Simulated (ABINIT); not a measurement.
A series of runs on AlN (P6_3mc).

The database entry behind the starting cell differs from later determinations by our own check (inner coordinate u about 0.002 short), so it need not match the best structure at ambient conditions.

It takes space group P6_3mc (No. 186, hexagonal). The conventional cell has a = 3.113 Å, b = 3.113 Å, c = 4.981 Å, α = 90.00°, β = 90.00°, γ = 120.00°. Al has 4 N at 1.89 Å nearest. N has 4 Al at 1.89 Å nearest. Farther neighbours and most contacts between anions are not listed.

```xyz
4
Lattice="3.1130 0.0000 0.0000 -1.5565 2.6959 0.0000 0.0000 0.0000 4.9810" Properties=species:S:1:pos:R:3 pbc="T T T"
Al    0.0000    1.7973    0.0000
Al    1.5565    0.8986    2.4905
N     0.0000    1.7973    1.8928
N     1.5565    0.8986    4.3833
```

The cell and positions come from the Crystallography Open Database and are kept as given unless a step says otherwise.

Binding of the lowest exciton below the direct gap on several meshes. The term is the screened Coulomb energy of one cell of the mesh. Program: ABINIT 10.8.3.

| run | mesh cell's Coulomb term (eV) | binding (eV) |
| --- | --- | --- |
| 12×12×8 | 0.2513 | 0.262 |
| 9×9×6 | 0.3351 | 0.344 |
| 9×9×4 | 0.3836 | 0.395 |
| 6×6×4 | 0.5026 | 0.504 |

Q: Fit the values against the mesh cell's Coulomb term by a straight line and predict the withheld run, 12×12×6 (mesh cell's Coulomb term = 0.2766). How good is the prediction?

Least squares: the means are x = 0.3681 and y = 0.376 eV; Σ(x − x̄)(y − ȳ) = 0.03178 and Σ(x − x̄)² = 0.03306, so the slope is 0.9611.

binding: 0.023 +0.9611 x eV, with an r.m.s. residual of 0.003 eV. It predicts 0.288 eV; the run gave 0.294 eV, a miss of +0.006 eV, 2 % of the range of the series. The prediction is good.

The binding follows the mesh's own term while the mesh is too coarse to resolve the exciton, and levels off only beyond that, so no converged binding can be read from this line.

Limits: not at the basis limit.

Measured cost of this study's runs, whether or not they are used above (ABINIT, PBE, AlN, 4 atoms, cutoff 36 Ha), all on 8 MPI ranks of Arm Neoverse V1, shared host:

| run | k-mesh | bands | empty bands | screening cutoff | wall time |
| --- | --- | --- | --- | --- | --- |
| SCF | 6×6×4 | – | – | – | 5.4 s |
| states at fixed density | 6×6×4 | 110 | – | – | 54 s |
| BSE | 6×6×4 | 9 | 1 | 3 Ha | 4.1 s |
| states at fixed density | 9×9×4 | 20 | – | – | 5.2 s |
| BSE | 9×9×4 | 9 | 1 | 3 Ha | 9.5 s |
| states at fixed density | 9×9×6 | 20 | – | – | 5.8 s |
| BSE | 9×9×6 | 9 | 1 | 3 Ha | 18 s |
| states at fixed density | 12×12×6 | 20 | – | – | 8.3 s |
| BSE | 12×12×6 | 9 | 1 | 3 Ha | 59 s |
| states at fixed density | 12×12×8 | 20 | – | – | 9.7 s |
| BSE | 12×12×8 | 9 | 1 | 3 Ha | 1.9 min |

Each time is that of one step. Some steps read the files of earlier runs, which need not all be listed here.

[Paths, hosts, dates, memory and timing lines, banners, echoed tables and standing remarks are left out of the program output.]

[Logs are printed without paths, hosts, clocks, repeated set-up lines and the standing remarks that a program may print on its own settings, such as how far it seeks lower states.]

[Runs of the session that timed out or met a known fault of the program may be left out.]

[Hosts, paths, dates, database ids (printed as entryN), source tags and the programs' standing remarks are cut or masked in the printed files.]

[G0W0 gaps are taken among the corrected bands and points alone; a level outside them can change the order at an edge.]

[Where the unnamed code stands beside ABINIT at settings called matched, ABINIT's density can come from a denser mesh and the files from another edition; pairs whose starting gaps differed by over 0.03 eV were left out, so agreement reads better than it is.]
